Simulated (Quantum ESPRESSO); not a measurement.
# Ca2Pb: band edges, effective masses and transport, part 4 of 6

How do electrons and holes move in Ca2Pb? Find the band edges, their curvature and the transport coefficients against doping.

Quantum ESPRESSO 7.5; DFT PBEsol, scalar-relativistic, plane waves, PseudoDojo stringent norm-conserving pseudopotentials.

So far, gap on the ground-state mesh (eV): step 2 (a first look on a coarse mesh) 0.621; step 3 (relaxing the structure) 0.622. The relaxed cell has a = 7.528 Å (conventional setting).

### 5. Bands over the whole zone

Transport needs the bands over the whole zone. They are solved at fixed density on 14×14×14 points, with empty bands.

nscf.in

```
&CONTROL
  verbosity = 'high'
  calculation = 'nscf'
  prefix      = 'x'
  outdir      = './tmp'
  pseudo_dir  = './pseudo'
/
&SYSTEM
  nbnd = 30
  ibrav       = 0
  nat         = 3
  ntyp        = 2
  ecutwfc     = 88.0
  occupations = 'fixed'
/
&ELECTRONS
  diago_full_acc = .true.
  diago_thr_init = 1.0d-9
  conv_thr         = 1.0d-12
  mixing_beta      = 0.7
  electron_maxstep = 100
/
ATOMIC_SPECIES
 Ca     40.0780  Ca.upf
 Pb    207.2000  Pb.upf
CELL_PARAMETERS angstrom
     0.000000000    3.764193452    3.764193452
     3.764193452    0.000000000    3.764193452
     3.764193452    3.764193452    0.000000000
ATOMIC_POSITIONS crystal
 Ca     0.750000000   0.750000000   0.750000000
 Ca     0.250000000   0.250000000   0.250000000
 Pb     0.000000000   0.000000000   0.000000000
K_POINTS automatic
 14 14 14 0 0 0
```

Started as:

```
$ OMP_NUM_THREADS=1 mpirun -n 4 pw.x -nk 4 -in nscf.in > nscf.out
```

Output:

```text
[banner, memory and clock lines left out]
Program PWSCF v.7.5

     Atomic positions and unit cell read from directory:
     ./tmp/x.save/

     Message from routine setup:
     using ibrav=0 with symmetry is DISCOURAGED, use correct ibrav instead

     G-vector sticks info

     bravais-lattice index     =            0
     lattice parameter (alat)  =      10.0597  a.u.
     unit-cell volume          =     719.8507 (a.u.)^3
     number of atoms/cell      =            3
     number of atomic types    =            2
     number of electrons       =        42.00
     number of Kohn-Sham states=           30
     kinetic-energy cutoff     =      88.0000  Ry
     charge density cutoff     =     352.0000  Ry
     Exchange-correlation= PBESOL
                           (   1   4  10   8   0   0   0)

     celldm(1)=  10.059718  celldm(2)=   0.000000  celldm(3)=   0.000000
     celldm(4)=   0.000000  celldm(5)=   0.000000  celldm(6)=   0.000000

     crystal axes: (cart. coord. in units of alat)
               a(1) = (   0.000000   0.707107   0.707107 )
               a(2) = (   0.707107   0.000000   0.707107 )
               a(3) = (   0.707107   0.707107   0.000000 )

     reciprocal axes: (cart. coord. in units 2 pi/alat)
               b(1) = ( -0.707107  0.707107  0.707107 )
               b(2) = (  0.707107 -0.707107  0.707107 )
               b(3) = (  0.707107  0.707107 -0.707107 )

     PseudoPot. # 1 for Ca read from file:
     ./pseudo/Ca.upf
     Pseudo is Norm-conserving + core correction, Zval = 10.0
     Using radial grid of 1746 points,  6 beta functions with:
                l(1) =   0
                l(2) =   0
                l(3) =   1
                l(4) =   1
                l(5) =   2
                l(6) =   2

     PseudoPot. # 2 for Pb read from file:
     ./pseudo/Pb.upf
     Pseudo is Norm-conserving + core correction, Zval = 22.0
     Using radial grid of 1678 points,  6 beta functions with:
                l(1) =   0
                l(2) =   0
                l(3) =   1
                l(4) =   1
                l(5) =   2
                l(6) =   2

     atomic species   valence    mass     pseudopotential
     Ca               10.00    40.07800     Ca( 1.00)
     Pb               22.00   207.20000     Pb( 1.00)

     48 Sym. Ops., with inversion, found

   Cartesian axes

     site n.     atom                  positions (alat units)
         1        Ca     tau(   1) = (   1.0606602   1.0606602   1.0606602  )
         2        Ca     tau(   2) = (   0.3535534   0.3535534   0.3535534  )
         3        Pb     tau(   3) = (   0.0000000   0.0000000   0.0000000  )

   Crystallographic axes

     site n.     atom                  positions (cryst. coord.)
         1        Ca     tau(   1) = (  0.7500000  0.7500000  0.7500000  )
         2        Ca     tau(   2) = (  0.2500000  0.2500000  0.2500000  )
         3        Pb     tau(   3) = (  0.0000000  0.0000000  0.0000000  )

     number of k points=   104
                       cart. coord. in units 2pi/alat
        k(    1) = (   0.0000000   0.0000000   0.0000000), wk =   0.0007289
        k(    2) = (   0.0505076   0.0505076  -0.0505076), wk =   0.0058309
        k(    3) = (   0.1010153   0.1010153  -0.1010153), wk =   0.0058309
        k(    4) = (   0.1515229   0.1515229  -0.1515229), wk =   0.0058309
        k(    5) = (   0.2020305   0.2020305  -0.2020305), wk =   0.0058309
        k(    6) = (   0.2525381   0.2525381  -0.2525381), wk =   0.0058309
        [...]

                       cryst. coord.
        k(    1) = (   0.0000000   0.0000000   0.0000000), wk =   0.0007289
        k(    2) = (  -0.0000000  -0.0000000   0.0714286), wk =   0.0058309
        k(    3) = (  -0.0000000  -0.0000000   0.1428571), wk =   0.0058309
        k(    4) = (  -0.0000000  -0.0000000   0.2142857), wk =   0.0058309
        k(    5) = (  -0.0000000  -0.0000000   0.2857143), wk =   0.0058309
        k(    6) = (   0.0000000   0.0000000   0.3571429), wk =   0.0058309
        [...]

     Dense  grid:    80251 G-vectors     FFT dimensions: (  64,  64,  64)

     Dynamical RAM for                 wfc:       4.59 MB

     Dynamical RAM for     wfc (w. buffer):       4.59 MB

     Dynamical RAM for           str. fact:       2.45 MB

     Dynamical RAM for           local pot:       0.00 MB

     Dynamical RAM for          nlocal pot:       8.27 MB

     Dynamical RAM for                qrad:       3.01 MB

     Dynamical RAM for          rho,v,vnew:       9.67 MB

     Dynamical RAM for           G-vectors:       5.20 MB

     Dynamical RAM for          h,s,v(r/c):       0.16 MB

     Dynamical RAM for          <psi|beta>:       0.02 MB

     Dynamical RAM for                 psi:       9.19 MB

     Dynamical RAM for                hpsi:       9.19 MB

     Dynamical RAM for      wfcinit/wfcrot:       9.21 MB

     The potential is recalculated from file :
     ./tmp/x.save/charge-density

     Starting wfcs are   23 randomized atomic wfcs +    7 random wfcs

     Band Structure Calculation
     Davidson diagonalization with overlap

     Computing kpt #:     1  of    26 on this pool

     Computing kpt #:     2  of    26 on this pool

     Computing kpt #:     3  of    26 on this pool

     Computing kpt #:     4  of    26 on this pool

     Computing kpt #:     5  of    26 on this pool

     Computing kpt #:     6  of    26 on this pool

     Computing kpt #:     7  of    26 on this pool

     Computing kpt #:     8  of    26 on this pool

     Computing kpt #:     9  of    26 on this pool

     Computing kpt #:    10  of    26 on this pool

     Computing kpt #:    11  of    26 on this pool

     Computing kpt #:    12  of    26 on this pool

     Computing kpt #:    13  of    26 on this pool

     Computing kpt #:    14  of    26 on this pool

     Computing kpt #:    15  of    26 on this pool

     Computing kpt #:    16  of    26 on this pool

     Computing kpt #:    17  of    26 on this pool

     Computing kpt #:    18  of    26 on this pool

     Computing kpt #:    19  of    26 on this pool

     Computing kpt #:    20  of    26 on this pool

     Computing kpt #:    21  of    26 on this pool

     Computing kpt #:    22  of    26 on this pool

     Computing kpt #:    23  of    26 on this pool

     Computing kpt #:    24  of    26 on this pool

     Computing kpt #:    25  of    26 on this pool

     Computing kpt #:    26  of    26 on this pool

     ethr =  1.00E-09,  avg # of iterations = 49.9

     End of band structure calculation

          k = 0.0000 0.0000 0.0000 (  9985 PWs)   bands (ev):

  -131.4237 -73.0388 -73.0388 -73.0388 -33.9963 -33.9725 -15.1188 -15.1188
   -15.1188 -15.0256 -15.0256 -15.0256  -8.4527  -8.4527  -8.4527  -8.4194
    -8.4194  -1.0146   6.5800   6.5800   6.5800   7.8184   8.7069   8.7069
    11.4575  11.4575  11.4575  11.7833  11.7833  11.7833

          k = 0.0505 0.0505-0.0505 (  9958 PWs)   bands (ev):

  -131.4237 -73.0388 -73.0388 -73.0388 -33.9960 -33.9728 -15.1176 -15.1176
   -15.1175 -15.0273 -15.0268 -15.0268  -8.4533  -8.4528  -8.4528  -8.4193
    -8.4193  -0.9942   6.3614   6.5917   6.5917   8.0922   8.7151   8.7151
    11.2406  11.3410  11.3410  11.6183  11.6392  11.6392

          k = 0.1010 0.1010-0.1010 (  9994 PWs)   bands (ev):

  -131.4237 -73.0388 -73.0388 -73.0388 -33.9951 -33.9737 -15.1142 -15.1142
   -15.1141 -15.0320 -15.0304 -15.0304  -8.4551  -8.4531  -8.4531  -8.4190
    -8.4190  -0.9360   5.9627   6.6244   6.6244   8.6348   8.7421   8.7421
    10.8274  11.0784  11.0784  11.2372  11.4115  11.4115

          k = 0.1515 0.1515-0.1515 (  9994 PWs)   bands (ev):

  -131.4237 -73.0388 -73.0388 -73.0388 -33.9936 -33.9751 -15.1088 -15.1088
   -15.1087 -15.0393 -15.0361 -15.0361  -8.4576  -8.4535  -8.4535  -8.4187
    -8.4187  -0.8490   5.5748   6.6712   6.6712   8.7941   8.7941   9.1531
    10.4619  10.7988  10.7988  10.8457  11.1597  11.1597

     [... levels at further points cut ...]
          k =-0.7071 0.3030-0.0000 ( 10058 PWs)   bands (ev):

  -131.4237 -73.0388 -73.0388 -73.0388 -33.9851 -33.9833 -15.1421 -15.1348
   -15.0857 -15.0610 -15.0136 -15.0091  -8.4640  -8.4612  -8.4561  -8.4180
    -8.4160  -0.4133   5.3226   5.7079   6.4229   8.0509   9.1652   9.2502
     9.9691  10.3069  10.3933  11.0145  11.2166  12.2259

     highest occupied, lowest unoccupied level (ev):     6.8088    7.4303

     XML data file, pseudopotentials, collected wavefunctions
```

Wall time 81 s (4 MPI ranks of Arm Neoverse V2, shared host); peak memory 0.1 GiB; 5.4 min of CPU time.

This step gave:

```
gap on the band mesh : 0.6215 eV
```

### 6. Bands along a path

The levels are followed along a path through the zone.

A path through the symmetry points, for the eye.

bands.in, as its differences from nscf.in of step 5:

```diff
@@ -2,3 +2,3 @@
   verbosity = 'high'
-  calculation = 'nscf'
+  calculation = 'bands'
   prefix      = 'x'
@@ -33,3 +33,12 @@
  Pb     0.000000000   0.000000000   0.000000000
-K_POINTS automatic
- 14 14 14 0 0 0
+K_POINTS crystal
+ 50
+   0.000000000  0.000000000  0.000000000 1
+   0.062500000  0.000000000  0.062500000 1
+   0.125000000  0.000000000  0.125000000 1
+   0.187500000  0.000000000  0.187500000 1
+   0.250000000  0.000000000  0.250000000 1
+   0.312500000  0.000000000  0.312500000 1
+   0.375000000  0.000000000  0.375000000 1
+   0.437500000  0.000000000  0.437500000 1
+      [... 42 more points cut here ...]
```

Started as:

```
$ OMP_NUM_THREADS=1 mpirun -n 4 pw.x -nk 4 -in bands.in > bands.out
```

Output:

```text
[banner, memory and clock lines left out]
Program PWSCF v.7.5

     Atomic positions and unit cell read from directory:
     ./tmp/x.save/

     Message from routine setup:
     using ibrav=0 with symmetry is DISCOURAGED, use correct ibrav instead

     G-vector sticks info

     bravais-lattice index     =            0
     lattice parameter (alat)  =      10.0597  a.u.
     unit-cell volume          =     719.8507 (a.u.)^3
     number of atoms/cell      =            3
     number of atomic types    =            2
     number of electrons       =        42.00
     number of Kohn-Sham states=           30
     kinetic-energy cutoff     =      88.0000  Ry
     charge density cutoff     =     352.0000  Ry
     Exchange-correlation= PBESOL
                           (   1   4  10   8   0   0   0)

     celldm(1)=  10.059718  celldm(2)=   0.000000  celldm(3)=   0.000000
     celldm(4)=   0.000000  celldm(5)=   0.000000  celldm(6)=   0.000000

     crystal axes: (cart. coord. in units of alat)
               a(1) = (   0.000000   0.707107   0.707107 )
               a(2) = (   0.707107   0.000000   0.707107 )
               a(3) = (   0.707107   0.707107   0.000000 )

     reciprocal axes: (cart. coord. in units 2 pi/alat)
               b(1) = ( -0.707107  0.707107  0.707107 )
               b(2) = (  0.707107 -0.707107  0.707107 )
               b(3) = (  0.707107  0.707107 -0.707107 )

     PseudoPot. # 1 for Ca read from file:
     ./pseudo/Ca.upf
     Pseudo is Norm-conserving + core correction, Zval = 10.0
     Using radial grid of 1746 points,  6 beta functions with:
                l(1) =   0
                l(2) =   0
                l(3) =   1
                l(4) =   1
                l(5) =   2
                l(6) =   2

     PseudoPot. # 2 for Pb read from file:
     ./pseudo/Pb.upf
     Pseudo is Norm-conserving + core correction, Zval = 22.0
     Using radial grid of 1678 points,  6 beta functions with:
                l(1) =   0
                l(2) =   0
                l(3) =   1
                l(4) =   1
                l(5) =   2
                l(6) =   2

     atomic species   valence    mass     pseudopotential
     Ca               10.00    40.07800     Ca( 1.00)
     Pb               22.00   207.20000     Pb( 1.00)

     48 Sym. Ops., with inversion, found

   Cartesian axes

     site n.     atom                  positions (alat units)
         1        Ca     tau(   1) = (   1.0606602   1.0606602   1.0606602  )
         2        Ca     tau(   2) = (   0.3535534   0.3535534   0.3535534  )
         3        Pb     tau(   3) = (   0.0000000   0.0000000   0.0000000  )

   Crystallographic axes

     site n.     atom                  positions (cryst. coord.)
         1        Ca     tau(   1) = (  0.7500000  0.7500000  0.7500000  )
         2        Ca     tau(   2) = (  0.2500000  0.2500000  0.2500000  )
         3        Pb     tau(   3) = (  0.0000000  0.0000000  0.0000000  )

     number of k points=    50
                       cart. coord. in units 2pi/alat
        k(    1) = (   0.0000000   0.0000000   0.0000000), wk =   0.0400000
        k(    2) = (   0.0000000   0.0883883   0.0000000), wk =   0.0400000
        k(    3) = (   0.0000000   0.1767767   0.0000000), wk =   0.0400000
        k(    4) = (  -0.0000000   0.2651650   0.0000000), wk =   0.0400000
        k(    5) = (   0.0000000   0.3535534   0.0000000), wk =   0.0400000
        k(    6) = (   0.0000000   0.4419417  -0.0000000), wk =   0.0400000
        [...]

                       cryst. coord.
        k(    1) = (   0.0000000   0.0000000   0.0000000), wk =   0.0400000
        k(    2) = (   0.0625000   0.0000000   0.0625000), wk =   0.0400000
        k(    3) = (   0.1250000   0.0000000   0.1250000), wk =   0.0400000
        k(    4) = (   0.1875000   0.0000000   0.1875000), wk =   0.0400000
        k(    5) = (   0.2500000   0.0000000   0.2500000), wk =   0.0400000
        k(    6) = (   0.3125000   0.0000000   0.3125000), wk =   0.0400000
        [...]

     Dense  grid:    80251 G-vectors     FFT dimensions: (  64,  64,  64)

     Dynamical RAM for                 wfc:       4.59 MB

     Dynamical RAM for     wfc (w. buffer):       4.59 MB

     Dynamical RAM for           str. fact:       2.45 MB

     Dynamical RAM for           local pot:       0.00 MB

     Dynamical RAM for          nlocal pot:       8.27 MB

     Dynamical RAM for                qrad:       3.01 MB

     Dynamical RAM for          rho,v,vnew:       9.67 MB

     Dynamical RAM for           G-vectors:       5.20 MB

     Dynamical RAM for          h,s,v(r/c):       0.16 MB

     Dynamical RAM for          <psi|beta>:       0.02 MB

     Dynamical RAM for                 psi:       9.19 MB

     Dynamical RAM for                hpsi:       9.19 MB

     Dynamical RAM for      wfcinit/wfcrot:       9.21 MB

     The potential is recalculated from file :
     ./tmp/x.save/charge-density

     Starting wfcs are   23 randomized atomic wfcs +    7 random wfcs

     Band Structure Calculation
     Davidson diagonalization with overlap

     Computing kpt #:     1  of    13 on this pool

     Computing kpt #:     2  of    13 on this pool

     Computing kpt #:     3  of    13 on this pool

     Computing kpt #:     4  of    13 on this pool

     Computing kpt #:     5  of    13 on this pool

     Computing kpt #:     6  of    13 on this pool

     Computing kpt #:     7  of    13 on this pool

     Computing kpt #:     8  of    13 on this pool

     Computing kpt #:     9  of    13 on this pool

     Computing kpt #:    10  of    13 on this pool

     Computing kpt #:    11  of    13 on this pool

     Computing kpt #:    12  of    13 on this pool

     Computing kpt #:    13  of    13 on this pool

     ethr =  1.00E-09,  avg # of iterations = 54.3

     End of band structure calculation

          k = 0.0000 0.0000 0.0000 (  9985 PWs)   bands (ev):

  -131.4237 -73.0388 -73.0388 -73.0388 -33.9963 -33.9725 -15.1188 -15.1188
   -15.1188 -15.0256 -15.0256 -15.0256  -8.4527  -8.4527  -8.4527  -8.4194
    -8.4194  -1.0146   6.5800   6.5800   6.5800   7.8184   8.7069   8.7069
    11.4575  11.4575  11.4575  11.7833  11.7833  11.7833

          k = 0.0000 0.0884 0.0000 (  9957 PWs)   bands (ev):

  -131.4237 -73.0388 -73.0388 -73.0388 -33.9960 -33.9728 -15.1191 -15.1191
   -15.1145 -15.0304 -15.0253 -15.0253  -8.4533  -8.4528  -8.4528  -8.4194
    -8.4192  -0.9938   6.3647   6.5876   6.5876   8.0990   8.7086   8.7207
    11.2041  11.3162  11.3162  11.6189  11.7275  11.7275

          k = 0.0000 0.1768 0.0000 ( 10013 PWs)   bands (ev):

  -131.4237 -73.0388 -73.0388 -73.0388 -33.9951 -33.9737 -15.1202 -15.1202
   -15.1023 -15.0438 -15.0244 -15.0244  -8.4550  -8.4532  -8.4532  -8.4193
    -8.4188  -0.9336   5.9759   6.6089   6.6089   8.5858   8.7605   8.7871
    10.5965  11.0542  11.0542  11.5871  11.5871  11.5889

          k =-0.0000 0.2652 0.0000 ( 10025 PWs)   bands (ev):

  -131.4237 -73.0388 -73.0388 -73.0388 -33.9938 -33.9749 -15.1217 -15.1217
   -15.0840 -15.0640 -15.0231 -15.0231  -8.4576  -8.4538  -8.4538  -8.4192
    -8.4181  -0.8414   5.6036   6.6395   6.6395   8.5419   8.8221   9.4252
     9.9817  10.8052  10.8052  11.3988  11.3988  11.5876

     [... levels at further points cut ...]
          k = 0.0000 0.7071 0.0000 ( 10086 PWs)   bands (ev):

  -131.4237 -73.0388 -73.0388 -73.0388 -33.9881 -33.9803 -15.1485 -15.1284
   -15.1284 -15.0176 -15.0176 -15.0050  -8.4689  -8.4561  -8.4561  -8.4189
    -8.4151  -0.4145   4.7787   6.7517   6.7517   7.4303   8.3974   9.1165
    10.3190  10.3190  10.7210  10.7210  11.6054  12.1768

     XML data file, pseudopotentials, collected wavefunctions
```

The job ended after 44 s (4 MPI ranks; peak memory 0.1 GiB; 2.9 min of CPU time).

The electronic bands at the labelled points (eV, zero at the Fermi or highest occupied level of the dense run; v1 is the highest filled band, c1 the lowest empty one):

```tsv
point	v3	v2	v1	c1	c2	c3	c4
Γ	-0.23	-0.23	-0.23	1.01	1.90	1.90	4.65
halfway	-1.51	-0.14	-0.14	1.51	2.09	2.63	3.35
X	-2.03	-0.06	-0.06	0.62	1.59	2.31	3.51
halfway	-1.93	-0.44	-0.05	0.78	1.85	2.35	3.39
U	-1.66	-1.01	-0.02	1.03	2.29	2.48	3.08
jump to K	-1.66	-1.01	-0.02	1.03	2.29	2.48	3.08
halfway	-1.51	-0.41	-0.06	1.91	2.10	3.17	3.34
Γ	-0.23	-0.23	-0.23	1.01	1.90	1.90	4.65
halfway	-1.41	-0.11	-0.11	2.02	2.02	2.50	3.51
L	-2.02	0.00	0.00	2.24	2.33	2.33	2.79
halfway	-1.75	-0.78	-0.07	1.54	2.41	2.74	2.95
W	-1.30	-1.30	-0.40	1.27	2.42	2.42	3.14
halfway	-1.84	-0.55	-0.27	0.97	2.01	2.38	3.34
X	-2.03	-0.06	-0.06	0.62	1.59	2.31	3.51
```

The electronic bands as a text plot (rows in eV, shown from -2.0 to 3.6 only):

```
    3.5 |     ++  ++++++++  +++++++         +  +++   ++++++++++++
    3.2 |    +          ++      +            ++   +++++   ++++
    3.0 |                 +   ++               +  +++ ++++
    2.8 |                  +++                  ++   ++
    2.5 |    +++         +++++   ++         +++     +  ++++++
    2.3 |       +++++++++++   ++               ++++++++    ++++++
    2.1 |  +++++++      +       +++++      ++++     +        +
    1.8 |+++++    +    +      +++  ++++++++          +        ++
    1.6 |     ++   ++++     ++           ++           +         +
    1.4 | +                +         +                 +++++
    1.1 |+      ++        +           +++                   +
    0.9 |         +    +++                                   ++
    0.7 |          ++++                                        ++
    0.4 |
    0.2 |
    0.0 |     *********************        *************       **
   -0.3 |*****        *          **********         *   ** *****
   -0.5 | *            **       *    *  *            *    *  *
   -0.7 |  **                 **         **           *
   -1.0 |                ** **     **      *           *    *
   -1.2 |    *                   **                     ****
   -1.4 |     **           *    *           *           ** *
   -1.7 |       **       ** ****             **       **    *
   -1.9 |         *******                      *******       ****
         Γ           X  U|K            Γ         L        W     X
```

On this path the gap is indirect, 0.62 eV, with the valence top at L and the conduction bottom at X. The least direct gap is 0.68 eV.

(Continued in part 5 of 6.)

[Launcher and loader lines and one remark on files are left out of these logs.]

[Logs are printed without paths, hosts, clocks, repeated set-up lines and the standing remarks that a program may print on its own settings, such as how far it seeks lower states.]

[Hosts, paths, dates, database ids (printed as entryN), source tags and the programs' standing remarks are cut or masked in the printed files.]
